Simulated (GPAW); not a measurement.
# CsI (Fm-3m): G0W0 on several meshes in GPAW

How does the mesh move the gap of CsI (Fm-3m)?

Main program and level: GPAW 26.7.0; LDA and many-body steps on it, plane waves.

## Step 1: Starting point

The structure is cubic, space group Fm-3m (No. 225). The conventional cell has a = 7.810 Å, b = 7.810 Å, c = 7.810 Å, α = 90.00°, β = 90.00°, γ = 90.00°. Cs has 6 I at 3.91 Å nearest. I has 6 Cs at 3.91 Å nearest. Farther neighbours and most contacts between anions are not listed.

Structure file:

```
Cs I
1.0
     0.00000    3.90508    3.90508
     3.90508    0.00000    3.90508
     3.90508    3.90508    0.00000
Cs I
1 1
Direct
  0.00000 0.00000 0.00000
  0.50000 0.50000 0.50000
```

The cell and positions are those that the Materials Project relaxed with its own functionals (PBE, PBE+U or r2SCAN), kept fixed. This is not the form that CsI usually takes at ambient conditions. Spin-orbit coupling is left out unless a step names it.

## Step 2: Empty states on the mesh, 4×4×4 mesh, 410 bands

This step: GPAW 26.7.0; DFT, LDA, plane waves, PAW.

The sums over transitions need many empty states on a uniform mesh; this step solves for them.

The input, run.py:

```python
import json
import numpy as np
from gpaw.mpi import world
from gpaw import GPAW

calc = GPAW('gs.gpw').fixed_density(kpts={'size': (4, 4, 4), 'gamma': True},
    parallel={'domain': 1, 'band': 1},
    txt='nscf.txt')
calc.diagonalize_full_hamiltonian(nbands=410)
calc.write('full.gpw', mode='all')
res = {}
kpts = calc.get_ibz_k_points()
res['kpts'] = kpts
res['eigenvalues'] = [calc.get_eigenvalues(kpt=k) for k in range(len(kpts))]
res['n_electrons'] = calc.get_number_of_electrons()

if world.rank == 0:
    with open('result.json', 'w') as f:
        json.dump(res, f, default=lambda x: x.tolist())
```

The run is started by

```
> mpirun -n 4 gpaw python run.py
```

Numbers of over 12 decimals in the logs are rounded to 6 here.

The log of the run:

```text
Diagonalizing LCAO Hamiltonian
Converting LCAO to pw mode
convergence criteria:
- Maximum integral of absolute [eigenst]ate change: 4e-08 eV^2 / valence electron
maximum number of iterations: 100

SCF iterations
|iter     |     time |      energy | eigst |  dens |
|iter:   1|  |             | +1.38 |       |
|iter:   2|  |             | +0.29 |       |
|iter:   3|  |             | -0.12 |       |
[...]
|iter:  12|  |             | -6.19 |       |
|iter:  13|  |             | -6.87 |       |
|iter:  14|  |             | -7.42c|       |
SCF steps: 14
  __  _  _
 | _ |_)|_||  |
 |__||  | ||/\| - 26.7.0

Input parameters:
  mode=PW(ecut=450.000000),
  convergence={'density': 1e-06, 'bands': -3},
  gpts=array([28, 28, 28]),
  kpts=MonkhorstPack(size=(4, 4, 4), gamma=True),
  maxiter=100,
  nbands=15,
  occupations=Occupations(name='fermi-dirac', width=0.001, fixmagmom=False),
  parallel={'domain': 1, 'band': 1},
  xc=XC(name='LDA')
Matrix size: 2637x2637
# Writing to full.gpw (mode='all')
  [... matrices ...]

timing:  # [seconds]
  Total: 32.057  # ━━━━━━━━━━━━━━━━━━━━━━━━━━━━━━━━━━━━━━━━━━━━━━━━━━━━━━━━━━
```

The job ended after 36 s (4 MPI ranks of Arm Neoverse V2, shared host; peak memory 2.8 GiB; 2.4 min of CPU time).

This step gave:

* gap: 3.542 eV
* k of the valence top: 0, 0, 0
* k of the conduction bottom: 0, 0, 0
* least direct gap: 3.542 eV
* k points computed: 8
* lowest point of the top converged band, above the valence top: 125.6947 eV

On this mesh the gap is 3.542 eV.

## Step 3: 4×4×4

G0W0 replaces the xc potential by the self-energy, built once from these orbitals. Only a window of levels is corrected, while the sums run over the empty bands that the input names.

This step: G0W0 on LDA, plane waves, PAW.

The input, run.py:

```python
import json
import numpy as np
from gpaw.mpi import world
from gpaw.response.g0w0 import G0W0

gw = G0W0('full.gpw',
    filename='gw',
    kpts=[0],
    bands=(6, 10),
    ecut=78,
    nbands=186,
    integrate_gamma='WS',
    ppa=True)
gw.calculate()
res = {mode: {k: v for k, v in r.items() if k != 'sigma_eskwn'}
       for mode, r in gw.all_results.items()}

if world.rank == 0:
    with open('result.json', 'w') as f:
        json.dump(res, f, default=lambda x: x.tolist())
```

The run is started by

```
> mpirun -n 4 gpaw python run.py
```

The log of the run:

```text
Using integrator: PointIntegrator
FrequencyGridDescriptor(from 0.000+0.000j to 0.000+27.211j eV, 2 points)
Nonperiodic BCs:  [False False False]
Using integrator: PointIntegrator
FrequencyGridDescriptor(from 0.000+0.000j to 0.000+27.211j eV, 2 points)
Nonperiodic BCs:  [False False False]
  ___  _ _ _
 |   || | | |
 | | || | | |
 |__ ||_____|
 |___|

BZ k-points: Symmetries present (total): 48

  [... matrices ...]
64 k-points: 4 x 4 x 4 Monkhorst-Pack grid + [1/8,1/8,1/8]
8 k-points in the irreducible part of the Brillouin zone
       k-points in crystal coordinates                weights
   0:     0.00000000    0.00000000    0.00000000          1/64
   1:     0.25000000    0.25000000    0.00000000          6/64
   2:     0.25000000    0.25000000    0.25000000          8/64
   3:     0.50000000    0.25000000   -0.25000000          6/64
   4:     0.50000000    0.25000000    0.25000000         12/64
   5:     0.50000000    0.50000000    0.00000000          3/64
   6:     0.50000000    0.50000000    0.25000000         24/64
   7:     0.50000000    0.50000000    0.50000000          4/64

Distributing spins, k-points and bands (1 x 1 x 4) over 4 processes
Number of blocks: 1

Quasi particle states:
k-points (IBZ indices): [0]
Band range: (6, 10)
  [... matrices ...]
Computational parameters:
Plane wave cut-off: 78 eV
Number of bands: 186
Coulomb cutoff: None
Broadening: 0.1 eV

fxc modes: GW
Kernel: RPA
Using Godby-Needs plasmon-pole approximation:
  Fitting energy: i*E0, E0 = 1.000 Hartree
Summing all q:

Calculating screened Coulomb potential
No Coulomb truncation
FrequencyGridDescriptor(from 0.000+0.000j to 0.000+27.211j eV, 2 points)
Removing empty qpoint cache files...

Calculating chi0 body with:
    Ground state adapter containing:
    Number of spins: 1
    Number of kpoints: 64
    Number of irreducible kpoints: 8
    Number of completely occupied states: 8
    Number of partially occupied states: 8
    Occupied states memory: 2.6796875 M / cpu

    Linear response parametrization:
    q_c: [0.0, 0.0, 0.0]
    Number of frequency points: 2
    Planewave cutoff: 78.0
    Number of bands: 186
    Number of planewaves: 169
    Broadening (eta): 1e-06
    comm.size: 4
    kncomm.size: 4
    blockcomm.size: 1

    Memory estimate of potentially large arrays:
        chi0_wGG: 0.871613 M / cpu
Integrating chi0 body.

Symmetries of q_c:
    Direct symmetries (Uq -> q): 48
    Indirect symmetries (TUq -> q): 0
In total 48 allowed symmetries.

  [... matrices ...]
8 groups of equivalent kpoints. 87.5% reduction.

Integral kind: response function
Integrating chi0 head and wings.

Symmetries of q_c:
    Direct symmetries (Uq -> q): 48
    Indirect symmetries (TUq -> q): 0
In total 48 allowed symmetries.

  [... matrices ...]
8 groups of equivalent kpoints. 87.5% reduction.

Integral kind: response function wings

Calculating chi0 body with:
    Ground state adapter containing:
    Number of spins: 1
    Number of kpoints: 64
    Number of irreducible kpoints: 8
    Number of completely occupied states: 8
    Number of partially occupied states: 8
    Occupied states memory: 2.6796875 M / cpu

    Linear response parametrization:
[... the further q-points ...]

Results:
f:      Occupation numbers
eps:     KS-eigenvalues [eV]
vxc:     KS vxc [eV]
exx:     Exact exchange [eV]
sigma:   Self-energies [eV]
dsigma:  Self-energy derivatives
Z:       Renormalization factors
qp:      QP-energies [eV]

k-point 0 (0): (0.000, 0.000, 0.000)                GW
band       f     eps     vxc     exx   sigma  dsigma       Z      qp
                                                                   GW
   6   1.000   0.392 -14.090 -16.989   1.391  -0.224   0.817  -0.840
   7   1.000   0.392 -14.090 -16.989   1.391  -0.224   0.817  -0.840
   8   0.000   3.934  -7.595  -3.806  -2.704  -0.158   0.863   4.871
   9   0.000   5.880  -7.699  -3.516  -2.915  -0.173   0.852   6.960
```

Run time: 51 s. Hardware: 4 MPI ranks; peak memory 1.3 GiB.

This step gave:

```yaml
g0w0_gap_on_the_points_computed: 5.712 eV
least_direct_g0w0_gap_on_the_computed_points: 5.712 eV
z_at_the_valence_top: 0.8167
z_at_the_conduction_bottom: 0.8632
starting_gap_on_the_mesh: 3.542 eV
k_of_the_valence_top: 0, 0, 0
k_of_the_conduction_bottom: 0, 0, 0
```

The gap on the mesh goes from 3.54 eV to 5.71 eV, a correction of +2.17 eV.

## Step 4: Empty states on the mesh, 2×2×2 mesh, 196 bands

This step: DFT, LDA, plane waves, PAW.

The input, run.py:

```python
import json
import numpy as np
from gpaw.mpi import world
from gpaw import GPAW

calc = GPAW('gs.gpw').fixed_density(kpts={'size': (2, 2, 2), 'gamma': True},
    parallel={'domain': 1, 'band': 1},
    txt='nscf.txt')
calc.diagonalize_full_hamiltonian(nbands=196)
calc.write('full.gpw', mode='all')
res = {}
kpts = calc.get_ibz_k_points()
res['kpts'] = kpts
res['eigenvalues'] = [calc.get_eigenvalues(kpt=k) for k in range(len(kpts))]
res['n_electrons'] = calc.get_number_of_electrons()

if world.rank == 0:
    with open('result.json', 'w') as f:
        json.dump(res, f, default=lambda x: x.tolist())
```

The run is started by

```
> mpirun -n 3 gpaw python run.py
```

The log of the run:

```text
Diagonalizing LCAO Hamiltonian
Converting LCAO to pw mode
convergence criteria:
- Maximum integral of absolute [eigenst]ate change: 4e-08 eV^2 / valence electron
maximum number of iterations: 100

SCF iterations
|iter     |     time |      energy | eigst |  dens |
|iter:   1|  |             | +1.33 |       |
|iter:   2|  |             | +0.49 |       |
|iter:   3|  |             | +0.29 |       |
[...]
|iter:  15|  |             | -7.03 |       |
|iter:  16|  |             | -7.36 |       |
|iter:  17|  |             | -7.71c|       |
SCF steps: 17
  __  _  _
 | _ |_)|_||  |
 |__||  | ||/\| - 26.7.0

Input parameters:
  mode=PW(ecut=450.000000),
  convergence={'density': 1e-06, 'bands': -3},
  gpts=array([28, 28, 28]),
  kpts=MonkhorstPack(size=(2, 2, 2), gamma=True),
  maxiter=100,
  nbands=15,
  occupations=Occupations(name='fermi-dirac', width=0.001, fixmagmom=False),
  parallel={'domain': 1, 'band': 1},
  xc=XC(name='LDA')
Matrix size: 2637x2637
# Writing to full.gpw (mode='all')
  [... matrices ...]

timing:  # [seconds]
  Total: 15.984  # ━━━━━━━━━━━━━━━━━━━━━━━━━━━━━━━━━━━━━━━━━━━━━━━━━━━━━━━━━━
```

It took 19 s on 3 MPI ranks; peak memory 1.7 GiB.

Numbers from this step:

| Quantity | Value |
| --- | --- |
| gap | 3.542 eV |
| k of the valence top | 0, 0, 0 |
| k of the conduction bottom | 0, 0, 0 |
| least direct gap | 3.542 eV |
| k points computed | 3 |
| lowest point of the top converged band, above the valence top | 75.5368 eV |

On this mesh the gap is 3.542 eV.

## Step 5: 2×2×2

This step: G0W0 on LDA, plane waves, PAW.

The input, run.py:

```python
import json
import numpy as np
from gpaw.mpi import world
from gpaw.response.g0w0 import G0W0

gw = G0W0('full.gpw',
    filename='gw',
    kpts=[0],
    bands=(6, 10),
    ecut=78,
    nbands=186,
    integrate_gamma='WS',
    ppa=True)
gw.calculate()
res = {mode: {k: v for k, v in r.items() if k != 'sigma_eskwn'}
       for mode, r in gw.all_results.items()}

if world.rank == 0:
    with open('result.json', 'w') as f:
        json.dump(res, f, default=lambda x: x.tolist())
```

The run is started by

```
> mpirun -n 4 gpaw python run.py
```

The log of the run:

```text
Using integrator: PointIntegrator
FrequencyGridDescriptor(from 0.000+0.000j to 0.000+27.211j eV, 2 points)
Nonperiodic BCs:  [False False False]
Using integrator: PointIntegrator
FrequencyGridDescriptor(from 0.000+0.000j to 0.000+27.211j eV, 2 points)
Nonperiodic BCs:  [False False False]
  ___  _ _ _
 |   || | | |
 | | || | | |
 |__ ||_____|
 |___|

BZ k-points: Symmetries present (total): 48

  [... matrices ...]
8 k-points: 2 x 2 x 2 Monkhorst-Pack grid + [1/4,1/4,1/4]
3 k-points in the irreducible part of the Brillouin zone
       k-points in crystal coordinates                weights
   0:     0.00000000    0.00000000    0.00000000          1/8
   1:     0.50000000    0.50000000    0.00000000          3/8
   2:     0.50000000    0.50000000    0.50000000          4/8

Distributing spins, k-points and bands (1 x 1 x 4) over 4 processes
Number of blocks: 1

Quasi particle states:
k-points (IBZ indices): [0]
Band range: (6, 10)
  [... matrices ...]
Computational parameters:
Plane wave cut-off: 78 eV
Number of bands: 186
Coulomb cutoff: None
Broadening: 0.1 eV

fxc modes: GW
Kernel: RPA
Using Godby-Needs plasmon-pole approximation:
  Fitting energy: i*E0, E0 = 1.000 Hartree
Summing all q:

Calculating screened Coulomb potential
No Coulomb truncation
FrequencyGridDescriptor(from 0.000+0.000j to 0.000+27.211j eV, 2 points)
Removing empty qpoint cache files...

Calculating chi0 body with:
    Ground state adapter containing:
    Number of spins: 1
    Number of kpoints: 8
    Number of irreducible kpoints: 3
    Number of completely occupied states: 8
    Number of partially occupied states: 8
    Occupied states memory: 2.6796875 M / cpu

    Linear response parametrization:
    q_c: [0.0, 0.0, 0.0]
    Number of frequency points: 2
    Planewave cutoff: 78.0
    Number of bands: 186
    Number of planewaves: 169
    Broadening (eta): 1e-06
    comm.size: 4
    kncomm.size: 4
    blockcomm.size: 1

    Memory estimate of potentially large arrays:
        chi0_wGG: 0.871613 M / cpu
Integrating chi0 body.

Symmetries of q_c:
    Direct symmetries (Uq -> q): 48
    Indirect symmetries (TUq -> q): 0
In total 48 allowed symmetries.

  [... matrices ...]
3 groups of equivalent kpoints. 62.5% reduction.

Integral kind: response function
Integrating chi0 head and wings.

Symmetries of q_c:
    Direct symmetries (Uq -> q): 48
    Indirect symmetries (TUq -> q): 0
In total 48 allowed symmetries.

  [... matrices ...]
3 groups of equivalent kpoints. 62.5% reduction.

Integral kind: response function wings

Calculating chi0 body with:
    Ground state adapter containing:
    Number of spins: 1
    Number of kpoints: 8
    Number of irreducible kpoints: 3
    Number of completely occupied states: 8
    Number of partially occupied states: 8
    Occupied states memory: 2.6796875 M / cpu

    Linear response parametrization:
[... the further q-points ...]

Results:
f:      Occupation numbers
eps:     KS-eigenvalues [eV]
vxc:     KS vxc [eV]
exx:     Exact exchange [eV]
sigma:   Self-energies [eV]
dsigma:  Self-energy derivatives
Z:       Renormalization factors
qp:      QP-energies [eV]

k-point 0 (0): (0.000, 0.000, 0.000)                GW
band       f     eps     vxc     exx   sigma  dsigma       Z      qp
                                                                   GW
   6   1.000   0.392 -14.090 -17.107   1.483  -0.224   0.817  -0.862
   7   1.000   0.392 -14.090 -17.107   1.483  -0.224   0.817  -0.862
   8   0.000   3.934  -7.595  -3.667  -2.844  -0.164   0.859   4.866
   9   0.000   5.880  -7.699  -3.497  -2.981  -0.173   0.852   6.921
```

Run time: 8.6 s. Hardware: 4 MPI ranks; peak memory 1.2 GiB; 34 s of CPU time.

This step gave:

```
G0W0 gap on the points computed              : 5.728 eV
least direct G0W0 gap on the computed points : 5.728 eV
Z at the valence top                         : 0.8170
Z at the conduction bottom                   : 0.8589
starting gap on the mesh                     : 3.542 eV
k of the valence top                         : 0, 0, 0
k of the conduction bottom                   : 0, 0, 0
```

Against G0W0 in GPAW (4×4×4 mesh, 186 bands, screening to 78 eV, Godby-Needs plasmon pole), the gap moves by +0.016 eV.

## Step 6: Side by side

Times are wall times on 4 MPI ranks of Arm Neoverse V2, shared host, good to a factor of about two.

| run | mesh | bands | screening cutoff (eV) | DFT gap (eV) | gap on the mesh (eV) | direct (eV) | time |
| --- | --- | --- | --- | --- | --- | --- | --- |
| 4×4×4 | 4×4×4 | 186 | 78 | 3.542 | 5.712 | 5.712 | 51 s |
| 2×2×2 | 2×2×2 | 186 | 78 | 3.542 | 5.728 | 5.728 | 8.6 s |

## Step 7: Results

| Quantity | Value |
| --- | --- |
| 4×4×4 | 5.712 eV |
| 2×2×2 | 5.728 eV |
| known limits | not at the basis limit; no spin-orbit coupling; coarse k mesh |

What this shows: 2×2×2: +0.016 eV against 4×4×4. Bands and cutoff are finite, so the gap is not at the basis limit. The miss can reach some tenths of an eV and take either sign; the mesh is an error of its own. These stock PAW sets were not made for GW; the filled d or f shell of I lies in the frozen core, which bears on start and correction. In the G0W0 runs levels were corrected at 1 k point alone, so a gap called «on the mesh» is the least over those, and an edge elsewhere would be missed. The many-body steps are scalar-relativistic: spin-orbit coupling is not in them.

[Paths, hosts, dates, memory and timing lines, banners, echoed tables and standing remarks are left out of the program output.]

[Logs are printed without paths, hosts, clocks, repeated set-up lines and the standing remarks that a program may print on its own settings, such as how far it seeks lower states.]

[Runs of the session that timed out or met a known fault of the program may be left out.]

[Hosts, paths, dates, database ids (printed as entryN), source tags and the programs' standing remarks are cut or masked in the printed files.]
